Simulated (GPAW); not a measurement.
Planning a run of GPAW 26.7.0 on TlCl (Pm-3m). The input:

```python
import json
import numpy as np
from gpaw.mpi import world
from gpaw.response.g0w0 import G0W0

gw = G0W0('full.gpw',
    filename='gw',
    kpts=[0, 4],
    bands=(8, 12),
    ecut=100,
    nbands=127,
    integrate_gamma='WS',
    ppa=True)
gw.calculate()
res = {mode: {k: v for k, v in r.items() if k != 'sigma_eskwn'}
       for mode, r in gw.all_results.items()}

if world.rank == 0:
    with open('result.json', 'w') as f:
        json.dump(res, f, default=lambda x: x.tolist())
```

The database entry behind the starting cell differs from later determinations by our own check (0.1 to 0.3 % short, probably kX units), so it need not match the best structure at ambient conditions.

```sh
mpirun -n 4 gpaw python run.py
```

The stored states that it reads are on a 4×4×4 mesh. Symmetry: Pm-3m, No. 221, cubic system. Conventional cell: a = 3.834 Å, b = 3.834 Å, c = 3.834 Å, α = 90.00°, β = 90.00°, γ = 90.00°. Nearest to Tl lie 8 Cl at 3.32 Å. Cl has 8 Tl at 3.32 Å nearest. Farther neighbours and most contacts between anions are not listed.

Q: How long will it take on 4 MPI ranks of Arm Neoverse V2, shared host, and how much memory?

It took 19 s; on shared hardware allow 9.4 s to 38 s. Peak host memory was 1.1 GiB.

The screening grows as filled bands × empty bands × pairs of k points, times the square of the screening basis for the matrix.

[Paths, hosts, dates, memory and timing lines, banners, echoed tables and standing remarks are left out of the program output.]

[Logs are printed without paths, hosts, clocks, repeated set-up lines and the standing remarks that a program may print on its own settings, such as how far it seeks lower states.]

[Runs of the session that timed out or met a known fault of the program may be left out.]

[Hosts, paths, dates, database ids (printed as entryN), source tags and the programs' standing remarks are cut or masked in the printed files.]
